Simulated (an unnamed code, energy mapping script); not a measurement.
## GdPd3: energy mapping under LDA

How strongly do the moments of GdPd3 couple under LDA? The plan is to run several orders and fit a Heisenberg model.

Calculated with the unnamed code; LDA; plane waves, collinear spin, no spin–orbit coupling.

The database entry behind the starting cell differs from later determinations by our own check (about 0.3 % short), so it need not match the best structure at ambient conditions.

## (1) The structure

It takes space group Pm-3m (No. 221, cubic). The conventional cell has a = 4.080 Å, b = 4.080 Å, c = 4.080 Å, α = 90.00°, β = 90.00°, γ = 90.00°. Nearest to Gd lie 12 Pd at 2.88 Å. Nearest to Pd lie 4 Gd at 2.88 Å and 8 Pd at 2.88 Å. Farther neighbours are not listed.

A plain semilocal functional is the cheapest rung. It tends to spread open shells too far.

## (2) Parallel start in cell A (8 atoms)

The parallel order is the zero of energy for this cell and mesh.

The input, input.yaml:

```yaml
crystal:
  lattice:
    - [-4.08, 0.0, -4.08]
    - [0.0, -4.08, -4.08]
    - [-4.08, -4.08, 0.0]
  atoms:
    - { symbol: Gd, position: [0.5, 0.5, 0.5], spin: 7.0 }
    - { symbol: Gd, position: [0.0, 0.0, 0.0], spin: 7.0 }
    - { symbol: Pd, position: [0.5, 0.0, 0.5] }
    - { symbol: Pd, position: [0.0, 0.5, 0.0] }
    - { symbol: Pd, position: [0.0, 0.5, 0.5] }
    - { symbol: Pd, position: [0.5, 0.0, 0.0] }
    - { symbol: Pd, position: [0.5, 0.5, 0.0] }
    - { symbol: Pd, position: [0.0, 0.0, 0.5] }
magnetization:
  spin_polarized: true
kpoints:
  mp_grid: { grid: [8, 8, 8] }
hamiltonian:
  xc: lda
scf:
  occupations: { method: fermi_dirac, width: 0.1 }
output:
  eigenvalues: true
```

The run is started by

```console
$ dft run input.yaml --threads 4 --pin off --max-ram 8192MiB --backend cpu --events-out ev --progress --plain --runs-dir out
```

Numbers of over 12 decimals in the logs are rounded to 6 here.

The program printed:

```text
Engine: dft, aarch64-unknown-linux-gnu
Pseudopotentials: kind: paw
Pseudopotential: Gd, paw, valence charge 18, recommended cutoff 420 eV (normal), Gd.paw
Pseudopotential: Pd, paw, valence charge 18, recommended cutoff 420 eV (normal), Pd.paw
Functional definition: SPW92
  exchange = slater_x
  correlation = pw_c
Crystal: 8 atoms, lattice volume = 135.835 Å³
Basis set: ecut = 420 eV, 2685 PW (Γ)
Bands: 95, of which v1, the nominal top of the filled ones, is band 72 counted from 1 (71 counted from 0)
Symmetry: 96 space group operations
Space group: Pm-3m (ITA 221), of the structure as read, at distance tolerance 5.1e-5 Å
Magnetic group: BNS 221.92 (UNI 1594), of the structure as read, at distance tolerance 5.1e-5 Å
k-points: 29 of 512
Non-local potential: Gd, projectors of the file, l = 0: 3, l = 1: 2, l = 2: 2, l = 3: 3
Non-local potential: Pd, projectors of the file, l = 0: 2, l = 1: 2, l = 2: 2, l = 3: 1
PAW form: soft (Blöchl's): semilocal exchange-correlation on the pseudo side does not see the compensation charge
PAW frozen core: Gd, regenerated for the run's functional, and the local potential with it (the file was generated under x = pbe(κ = 0.804, μ = 0.219515), c = pbe(β = 0.066725))
PAW frozen core: Pd, regenerated for the run's functional, and the local potential with it (the file was generated under x = pbe(κ = 0.804, μ = 0.219515), c = pbe(β = 0.066725))
PAW one-centre angular grid: Gd, 590 points (default); XC on 64 Gauss nodes
PAW one-centre angular grid: Pd, 590 points (default); XC on 64 Gauss nodes
Initial density: superposition of atomic densities (chi_scale 0.1, normalization cell, long waves kept (reshape's long-wave potential 0.00 eV rms))
Starting moments: Σ|m| = 14 μB on 2 of 8 sites
Initial wavefunctions: pseudopotential atomic-orbital guess
Functional: x = slater, c = lda
SCF iter   1: F=—  HF=-59366.997786 eV  |F-HF|=—  |Δ(HF+E_count)|=         —  Δρ=1.82e-1 (↑1.81e-1 ↓1.82e-1)  dr2=3.00e2  dr2_m=3.19e-2  M=14.045 μB ∫|m|=14.175 μB  β_m=0.30  ethr=3.10e-3  ⟨swp⟩=5.3  Hψ=19417  notcnv=0  defer=6
Mixer restart at iter 1: flushing history
preconditioner: auto → Kerker (q_TF=auto, 2.755 Å⁻¹)  [metal: Δε(μ)=0.010 eV  Ē_g=8.332 eV  σ=0.100 eV  W_gap=0.03  n_scr=58 (ndim 8)  ℏωp=30.6 eV  f_vac=0.000  D(μ)=8.56/eV (n_scr^D=88)]
spin=Collinear: Kerker preconditioning applied to the charge; magnetization (m = ρ↑ − ρ↓) channel mixes plain (no charge-response kernel on spin).
SCF iter   2: F=—  HF=-59331.174724 eV  |F-HF|=—  |Δ(HF+E_count)|=    3.58e1  Δρ=5.11e-2 (↑4.71e-2 ↓5.11e-2)  dr2=2.21e1  dr2_m=5.24e-2  M=13.973 μB ∫|m|=13.973 μB  β_m=0.35  ethr=3.10e-3  ⟨swp⟩=4.0  Hψ=13111  notcnv=0  defer=61
SCF iter   3: F=—  HF=-59327.662710 eV  |F-HF|=—  |Δ(HF+E_count)|=    3.51e0  Δρ=2.03e-2 (↑1.92e-2 ↓2.03e-2)  dr2=1.82e0  dr2_m=8.26e-2  M=13.977 μB ∫|m|=13.977 μB  β_m=0.44  ethr=3.10e-3  ⟨swp⟩=2.2  Hψ=9789  notcnv=0  defer=190
SCF iter   4: F=—  HF=-59327.620323 eV  |F-HF|=—  |Δ(HF+E_count)|=   4.24e-2  Δρ=1.33e-2 (↑9.58e-3 ↓1.33e-2)  dr2=3.66e-1  dr2_m=5.57e-2  M=14.021 μB ∫|m|=14.021 μB  β_m=0.65  ethr=1.26e-3  ⟨swp⟩=2.0  Hψ=6810  notcnv=0  defer=284
SCF iter   5: F=—  HF=-59328.059420 eV  |F-HF|=—  |Δ(HF+E_count)|=   4.39e-1  Δρ=8.28e-3 (↑1.87e-3 ↓8.28e-3)  dr2=1.34e-1  dr2_m=2.08e-2  M=14.084 μB ∫|m|=14.087 μB  β_m=0.82  ethr=2.54e-4  ⟨swp⟩=2.1  Hψ=10418  notcnv=0  defer=292
SCF iter   6: F=—  HF=-59328.150938 eV  |F-HF|=—  |Δ(HF+E_count)|=   9.15e-2  Δρ=1.29e-3 (↑1.22e-3 ↓1.29e-3)  dr2=1.28e-2  dr2_m=1.33e-4  M=14.106 μB ∫|m|=14.119 μB  β_m=0.82  ethr=9.30e-5  ⟨swp⟩=2.0  Hψ=9420  notcnv=0  defer=295
SCF iter   7: F=—  HF=-59328.151797 eV  |F-HF|=—  |Δ(HF+E_count)|=   8.59e-4  Δρ=6.67e-4 (↑4.61e-4 ↓6.67e-4)  dr2=3.76e-3  dr2_m=4.09e-5  M=14.104 μB ∫|m|=14.113 μB  β_m=0.91  ethr=8.92e-6  ⟨swp⟩=2.0  Hψ=8600  notcnv=0  defer=291
SCF iter   8: F=—  HF=-59328.150953 eV  |F-HF|=—  |Δ(HF+E_count)|=   8.44e-4  Δρ=2.48e-4 (↑2.48e-4 ↓2.05e-4)  dr2=4.79e-4  dr2_m=5.42e-6  M=14.103 μB ∫|m|=14.111 μB  β_m=0.96  ethr=2.61e-6  ⟨swp⟩=2.0  Hψ=7372  notcnv=0  defer=291
SCF iter   9: F=—  HF=-59328.150806 eV  |F-HF|=—  |Δ(HF+E_count)|=   1.47e-4  Δρ=7.23e-5 (↑6.04e-5 ↓7.23e-5)  dr2=4.75e-5  dr2_m=2.46e-7  M=14.103 μB ∫|m|=14.111 μB  β_m=0.98  ethr=3.33e-7  ⟨swp⟩=2.1  Hψ=6732  notcnv=0  defer=291
SCF iter  10: F=—  HF=-59328.150797 eV  |F-HF|=—  |Δ(HF+E_count)|=   8.85e-6  Δρ=1.18e-5 (↑4.63e-6 ↓1.18e-5)  dr2=3.84e-7  dr2_m=3.00e-8  M=14.103 μB ∫|m|=14.111 μB  β_m=0.95  ethr=3.30e-8  ⟨swp⟩=2.2  Hψ=8410  notcnv=0  defer=291
SCF iter  11: F=—  HF=-59328.150797 eV  |F-HF|=—  |Δ(HF+E_count)|=   1.61e-7  Δρ=2.64e-6 (↑2.45e-6 ↓2.64e-6)  dr2=1.55e-8  dr2_m=3.30e-9  M=14.103 μB ∫|m|=14.111 μB  β_m=0.98  ethr=2.67e-10  ⟨swp⟩=2.0  Hψ=9529  notcnv=0  defer=291
SCF iter  12: F=-59328.150797 eV  HF=-59328.150797 eV  |F-HF|=1.67e-8  |Δ(HF+E_count)|=   2.65e-8  Δρ=2.21e-6 (↑9.76e-7 ↓2.21e-6)  dr2=1.92e-8  dr2_m=6.60e-10  M=14.103 μB ∫|m|=14.111 μB  ethr=1.08e-11  ⟨swp⟩=9.0  Hψ=20781  notcnv=0
SCF 1 converged in 12 iterations: F = -59328.150797 eV  dr2 = 1.92e-8
  greatest PAW one-centre occupation: 0.998 electrons in one spin orbital (limit 2), on the Gd atom at site 1 (counted from 0), in its partial waves of l = 0
SCF converged after 12 iterations
Magnetization: 14.1031 μB (79.0515 up, 64.9485 down)
Absolute magnetization: 14.1139 μB (∫|ρ↑−ρ↓|, with the PAW one-centre terms)
Spin contamination: 0.1384 ħ² per cell (⟨S²⟩ above its minimum at these occupations)
Per-site moments (μB) at R_I (Å): [(6.913494, 1.190061), (6.913494, 1.190061), (0.011276, 1.190061), (0.011276, 1.190061), (0.011276, 1.190061), (0.011276, 1.190061), (0.011276, 1.190061), (0.011276, 1.190061)]
Free energy (F): -59328.150797 eV
Harris-Foulkes:  -59328.150797 eV  (|F-HF|=1.67e-8)
Internal energy: -59328.039388 eV  (E = F + TS)
E sigma→0 (E₀):  -59328.095093 eV
Entropy (-TS):   -0.111410 eV (-13.926 meV/atom)
Fermi energy:    18.502560 eV
--- Per-component energies (eV) ---
  E_band       = -757.972125
  E_kinetic    = 3906.688016
  E_local      = -14388.508060  (includes V_loc(G=0)·N_el)
  E_nonlocal   = 1930.154835
  E_hartree    = 5897.052973
  E_xc         = -1475.242380
  E_vxc        = -1781.456655  (∫ρ·V_xc dr)
  E_paw        = -34233.646106  (= ΣΔE_a)
  E_vpaw       = -2218.966170  (= ΣTr[D̂ρ^β])
  E_aug_tail   = 0.001074  (compensation charges beyond the density's cutoff)
  E_ewald      = -20971.182209
  E_core_change = 6.642469  (= ΣΔE_core)
  E_smearing   = -0.111410  (= −TS)
  E_closure    = 0.000000  (closes the sum)
  Σ components = -59328.150797   (vs F -59328.150797, Δ=0.00e0)
--- Band table (eV; the first three rows and the last of 58) ---
  k-point 0 ↑: bands = [... 68 lower, 17.4501, 17.4501, 17.9664, 18.0939, 18.0939, 18.0939, 18.4183, 18.4183, ... 19 higher]
  k-point 1 ↑: bands = [... 68 lower, 17.4253, 17.4253, 17.8611, 17.8611, 17.8876, 18.0998, 18.2148, 18.2148, ... 19 higher]
  k-point 2 ↑: bands = [... 68 lower, 17.3130, 17.3130, 17.3599, 17.3599, 17.6195, 17.6510, 17.6739, 17.6739, ... 19 higher]
  k-point 28 ↓: bands = [... 68 lower, 20.0261, 20.0261, 20.0762, 20.0762, 20.0834, 20.0834, 20.0988, 20.0988, ... 19 higher]
```

Run time: 23 s. Hardware: 4 threads of Arm Neoverse V1, shared host; peak memory 0.88 GiB.

Spin moment in the sphere by atom:

```tsv
atom	spin moment in the sphere (μB)
Gd1	6.91
Gd2	6.91
Pd3	0.01
Pd4	0.01
Pd5	0.01
Pd6	0.01
Pd7	0.01
Pd8	0.01
```

The run ends ferromagnetic.

## (3) Run 2 (compensated +−; cell A, 8 atoms)

This order reverses 6 of the 6 neighbours at 4.08 Å, 0 of the 12 neighbours at 5.77 Å and 8 of the 8 neighbours at 7.07 Å, counted for an average magnetic atom.

input.yaml, as its differences from that of step 2:

```diff
@@ -7,3 +7,3 @@
     - { symbol: Gd, position: [0.5, 0.5, 0.5], spin: 7.0 }
-    - { symbol: Gd, position: [0.0, 0.0, 0.0], spin: 7.0 }
+    - { symbol: Gd, position: [0.0, 0.0, 0.0], spin: -7.0 }
     - { symbol: Pd, position: [0.5, 0.0, 0.5] }
```

The program printed:

```text
[...]
Crystal: 8 atoms, lattice volume = 135.835 Å³
Basis set: ecut = 420 eV, 2685 PW (Γ)
Bands: 95, of which v1, the nominal top of the filled ones, is band 72 counted from 1 (71 counted from 0)
Symmetry: 48 space group operations
[...]
k-points: 29 of 512
[...]
Starting moments: Σ|m| = 14 μB on 2 of 8 sites
Starting magnetic order: antiferromagnet; a translation exchanges its spin sublattices: spin-degenerate at every k-point
[...]
SCF iter   1: F=—  HF=-59366.968019 eV  |F-HF|=—  |Δ(HF+E_count)|=         —  Δρ=1.81e-1 (↑1.81e-1 ↓1.81e-1)  dr2=2.97e2  dr2_m=2.20e-2  M=0.000 μB ∫|m|=13.983 μB  β_m=0.30  ethr=3.10e-3  ⟨swp⟩=5.2  Hψ=9714  notcnv=0  defer=54
[...]
SCF iter  12: F=-59328.157496 eV  HF=-59328.157496 eV  |F-HF|=1.09e-8  |Δ(HF+E_count)|=   2.53e-8  Δρ=1.28e-6 (↑1.28e-6 ↓1.28e-6)  dr2=1.27e-8  dr2_m=1.79e-10  M=0.000 μB ∫|m|=14.105 μB  ethr=1.16e-11  ⟨swp⟩=9.3  Hψ=10182  notcnv=0
SCF 1 converged in 12 iterations: F = -59328.157496 eV  dr2 = 1.27e-8
[...]
SCF converged after 12 iterations
Magnetization: 0.0000 μB (72.0000 up, 72.0000 down)
Absolute magnetization: 14.1138 μB (∫|ρ↑−ρ↓|, with the PAW one-centre terms)
[...]
Per-site moments (μB) at R_I (Å): [(6.917398, 1.190061), (-6.917398, 1.190061), (2.2843313482876184e-16, 1.190061), (-2.2843313482876184e-16, 1.190061), (-1.5883658375433737e-15, 1.190061), (1.5883658375433737e-15, 1.190061), (-5.537925782025364e-16, 1.190061), (5.537925782025364e-16, 1.190061)]
Free energy (F): -59328.157496 eV
[...]
Internal energy: -59328.043966 eV  (E = F + TS)
E sigma→0 (E₀):  -59328.100731 eV
Entropy (-TS):   -0.113530 eV (-14.191 meV/atom)
Fermi energy:    18.494274 eV
[...]
--- Band table (eV; the first three rows and the last of 58) ---
  k-point 0 ↑: bands = [... 68 lower, 18.4182, 18.4182, 19.0169, 19.8450, 19.8450, 19.8450, 19.9574, 19.9574, ... 19 higher]
  k-point 1 ↑: bands = [... 68 lower, 18.2065, 18.3651, 18.5343, 19.8037, 19.8902, 19.8902, 19.9650, 19.9698, ... 19 higher]
  k-point 2 ↑: bands = [... 68 lower, 17.6576, 18.1168, 18.2807, 19.5186, 19.9770, 19.9770, 19.9803, 20.0036, ... 19 higher]
  k-point 28 ↓: bands = [... 68 lower, 17.1959, 17.6848, 17.7275, 17.7297, 17.7427, 20.0299, 20.0659, 20.0659, ... 19 higher]
```

Run time: 17 s. Hardware: 4 threads; peak memory 0.85 GiB; 62 s of CPU time.

Spin moment in the sphere by atom:

```tsv
atom	spin moment in the sphere (μB)
Gd1	6.92
Gd2	-6.92
Pd3	0.00
Pd4	0.00
Pd5	0.00
Pd6	0.00
Pd7	0.00
Pd8	0.00
```

The run ends antiferromagnetic, 2.82 meV a magnetic atom below the parallel order of its cell (energies taken at zero occupation width, not the printed F).

## (4) Run 3 (parallel; cell B, 8 atoms)

A new cell needs its own zero of energy.

This run holds the same structure in another cell (a 5.770 → 4.080 Å, α 60.0 → 90.0°, β 60.0 → 90.0°, γ 60.0 → 90.0°).

input.yaml, the sections that differ from step 3:

```yaml
crystal:
  lattice:
    - [-4.08, 0.0, 0.0]
    - [0.0, 4.08, 4.08]
    - [0.0, 4.08, -4.08]
  atoms:
    - { symbol: Gd, position: [0.0, 0.0, 0.0], spin: 7.0 }
    - { symbol: Gd, position: [0.0, 0.5, 0.5], spin: 7.0 }
    - { symbol: Pd, position: [0.0, 0.5, 0.0] }
    - { symbol: Pd, position: [0.0, 0.0, 0.5] }
    - { symbol: Pd, position: [0.5, 0.25, 0.75] }
    - { symbol: Pd, position: [0.5, 0.75, 0.25] }
    - { symbol: Pd, position: [0.5, 0.25, 0.25] }
    - { symbol: Pd, position: [0.5, 0.75, 0.75] }
kpoints:
  mp_grid: { grid: [10, 7, 7] }
# magnetization, hamiltonian, scf, output: as in step 3
```

The program printed:

```text
[...]
Crystal: 8 atoms, lattice volume = 135.835 Å³
Basis set: ecut = 420 eV, 2665 PW (Γ)
Bands: 95, of which v1, the nominal top of the filled ones, is band 72 counted from 1 (71 counted from 0)
Symmetry: 32 space group operations
[...]
k-points: 60 of 490
[...]
Starting moments: Σ|m| = 14 μB on 2 of 8 sites
[...]
k-point 0 ↑: bands = [... 68 lower, 16.7524, 16.7524, 17.0874, 17.1308, 17.4482, 17.4508, 17.5381, 17.9658, ... 19 higher]
  k-point 1 ↑: bands = [... 68 lower, 16.5976, 16.7806, 17.0323, 17.2555, 17.4104, 17.4449, 17.7369, 17.8973, ... 19 higher]
  k-point 2 ↑: bands = [... 68 lower, 16.8640, 16.8780, 16.9218, 17.2974, 17.4341, 17.5277, 17.5560, 17.8391, ... 19 higher]
  k-point 59 ↓: bands = [... 68 lower, 19.9663, 19.9700, 20.0685, 20.0689, 20.0756, 20.0757, 20.0835, 20.0866, ... 19 higher]
[key lines of the parts left out:]
SCF converged after 12 iterations
Magnetization: 14.1237 μB (79.0618 up, 64.9382 down)
Free energy (F): -59328.152022 eV
Fermi energy:    18.502577 eV
```

Run time: 47 s. Hardware: 4 threads; peak memory 1.2 GiB; 3.1 min of CPU time.

The run ends ferromagnetic. For each magnetic atom its energy differs from the parallel run of the first cell by -1.34 meV, an error that one common reference would have brought in.

## (5) Run 4 (compensated +−; cell B, 8 atoms)

This order reverses 4 of the 6 neighbours at 4.08 Å, 8 of the 12 neighbours at 5.77 Å and 0 of the 8 neighbours at 7.07 Å, counted for an average magnetic atom.

input.yaml, as its differences from that of step 4:

```diff
@@ -7,3 +7,3 @@
     - { symbol: Gd, position: [0.0, 0.0, 0.0], spin: 7.0 }
-    - { symbol: Gd, position: [0.0, 0.5, 0.5], spin: 7.0 }
+    - { symbol: Gd, position: [0.0, 0.5, 0.5], spin: -7.0 }
     - { symbol: Pd, position: [0.0, 0.5, 0.0] }
```

The program printed:

```text
[...]
Crystal: 8 atoms, lattice volume = 135.835 Å³
Basis set: ecut = 420 eV, 2665 PW (Γ)
Bands: 95, of which v1, the nominal top of the filled ones, is band 72 counted from 1 (71 counted from 0)
Symmetry: 16 space group operations
[...]
k-points: 60 of 490
[...]
Starting moments: Σ|m| = 14 μB on 2 of 8 sites
[...]
k-point 0 ↑: bands = [... 68 lower, 17.9693, 18.4200, 18.4200, 18.4223, 19.9310, 19.9310, 19.9767, 19.9769, ... 19 higher]
  k-point 1 ↑: bands = [... 68 lower, 17.8973, 18.2183, 18.2522, 18.3791, 19.9344, 19.9449, 19.9749, 19.9891, ... 19 higher]
  k-point 2 ↑: bands = [... 68 lower, 17.8299, 17.8447, 18.1234, 18.2587, 19.8727, 19.9732, 19.9826, 20.0181, ... 19 higher]
  k-point 59 ↓: bands = [... 68 lower, 16.9287, 17.1949, 17.2214, 17.7580, 17.8333, 19.9761, 20.0597, 20.0642, ... 19 higher]
[key lines of the parts left out:]
SCF converged after 13 iterations
Magnetization: 0.0000 μB (72.0000 up, 72.0000 down)
Free energy (F): -59328.155596 eV
Fermi energy:    18.502872 eV
```

The job ended after 34 s (4 threads; peak memory 1.2 GiB; 2.2 min of CPU time).

The run ends antiferromagnetic, 1.58 meV a magnetic atom below the parallel order of its cell (energies taken at zero occupation width, not the printed F).

## (6) Order 5: parallel, cell C of 8 atoms

The parallel order again, as the reference for this cell.

This run holds the same structure in another cell (b 5.770 → 4.080 Å, c 5.770 → 8.160 Å).

input.yaml, the sections that differ from step 5:

```yaml
crystal:
  lattice:
    - [4.08, 0.0, 0.0]
    - [0.0, 4.08, 0.0]
    - [0.0, 0.0, 8.16]
  atoms:
    - { symbol: Gd, position: [0.0, 0.0, 0.0], spin: 7.0 }
    - { symbol: Gd, position: [0.0, 0.0, 0.5], spin: 7.0 }
    - { symbol: Pd, position: [0.0, 0.5, 0.25] }
    - { symbol: Pd, position: [0.0, 0.5, 0.75] }
    - { symbol: Pd, position: [0.5, 0.0, 0.25] }
    - { symbol: Pd, position: [0.5, 0.0, 0.75] }
    - { symbol: Pd, position: [0.5, 0.5, 0.0] }
    - { symbol: Pd, position: [0.5, 0.5, 0.5] }
kpoints:
  mp_grid: { grid: [10, 10, 5] }
# magnetization, hamiltonian, scf, output: as in step 5
```

The program printed:

```text
[...]
Crystal: 8 atoms, lattice volume = 135.835 Å³
Basis set: ecut = 420 eV, 2699 PW (Γ)
Bands: 95, of which v1, the nominal top of the filled ones, is band 72 counted from 1 (71 counted from 0)
Symmetry: 32 space group operations
[...]
k-points: 63 of 500
[...]
Starting moments: Σ|m| = 14 μB on 2 of 8 sites
[...]
k-point 0 ↑: bands = [... 68 lower, 16.9346, 16.9812, 16.9891, 17.4511, 17.4511, 17.6384, 17.9681, 18.4203, ... 19 higher]
  k-point 1 ↑: bands = [... 68 lower, 16.8978, 17.1211, 17.3931, 17.4656, 17.6078, 17.6222, 17.9060, 18.2261, ... 19 higher]
  k-point 2 ↑: bands = [... 68 lower, 17.1648, 17.2323, 17.4069, 17.4994, 17.5908, 17.7284, 17.7433, 17.7433, ... 19 higher]
  k-point 62 ↓: bands = [... 68 lower, 19.9631, 19.9631, 20.0084, 20.0084, 20.0364, 20.0364, 20.0742, 20.0761, ... 19 higher]
[key lines of the parts left out:]
SCF converged after 14 iterations
Magnetization: 14.1292 μB (79.0646 up, 64.9354 down)
Free energy (F): -59328.149905 eV
Fermi energy:    18.521644 eV
```

Run time: 49 s. Hardware: 4 threads; peak memory 1.3 GiB; 3.2 min of CPU time.

The run ends ferromagnetic. For each magnetic atom its energy differs from the parallel run of the first cell by -0.87 meV, an error that one common reference would have brought in.

## (7) Order 6: compensated +−, cell C of 8 atoms

This order reverses 2 of the 6 neighbours at 4.08 Å, 8 of the 12 neighbours at 5.77 Å and 8 of the 8 neighbours at 7.07 Å, counted for an average magnetic atom.

input.yaml, as its differences from that of step 6:

```diff
@@ -7,3 +7,3 @@
     - { symbol: Gd, position: [0.0, 0.0, 0.0], spin: 7.0 }
-    - { symbol: Gd, position: [0.0, 0.0, 0.5], spin: 7.0 }
+    - { symbol: Gd, position: [0.0, 0.0, 0.5], spin: -7.0 }
     - { symbol: Pd, position: [0.0, 0.5, 0.25] }
```

The program printed:

```text
[...]
Crystal: 8 atoms, lattice volume = 135.835 Å³
Basis set: ecut = 420 eV, 2699 PW (Γ)
Bands: 95, of which v1, the nominal top of the filled ones, is band 72 counted from 1 (71 counted from 0)
Symmetry: 16 space group operations
[...]
k-points: 63 of 500
[...]
Starting moments: Σ|m| = 14 μB on 2 of 8 sites
[...]
k-point 0 ↑: bands = [... 68 lower, 18.4226, 18.4230, 18.4230, 18.4246, 19.9654, 19.9654, 19.9985, 20.0012, ... 19 higher]
  k-point 1 ↑: bands = [... 68 lower, 18.2224, 18.2224, 18.4228, 18.4244, 19.9762, 19.9776, 19.9776, 19.9881, ... 19 higher]
  k-point 2 ↑: bands = [... 68 lower, 17.7330, 18.4233, 18.4239, 18.6551, 19.7170, 19.9520, 19.9520, 19.9809, ... 19 higher]
  k-point 62 ↓: bands = [... 68 lower, 17.5811, 17.8237, 17.8491, 18.6089, 19.4813, 19.9564, 19.9564, 20.0183, ... 19 higher]
[key lines of the parts left out:]
SCF converged after 13 iterations
Magnetization: 0.0000 μB (72.0000 up, 72.0000 down)
Free energy (F): -59328.149311 eV
Fermi energy:    18.519872 eV
```

It took 33 s on 4 threads; peak memory 1.2 GiB; 2.1 min of CPU time.

The run ends antiferromagnetic, 1.05 meV a magnetic atom above the parallel order of its cell (energies taken at zero occupation width, not the printed F).

[end of part 1 of 2]

[Logs and program files are shortened in this print: banners, set-up blocks, solver, clock and traceback lines can be left out without a mark of their own.]

[Logs are printed without paths, hosts, clocks, repeated set-up lines and the standing remarks that a program may print on its own settings, such as how far it seeks lower states.]

[Hosts, paths, dates, database ids (printed as entryN), source tags and the programs' standing remarks are cut or masked in the printed files.]

[Where a cell is said to come from a database of computed structures, the database is the Materials Project.]
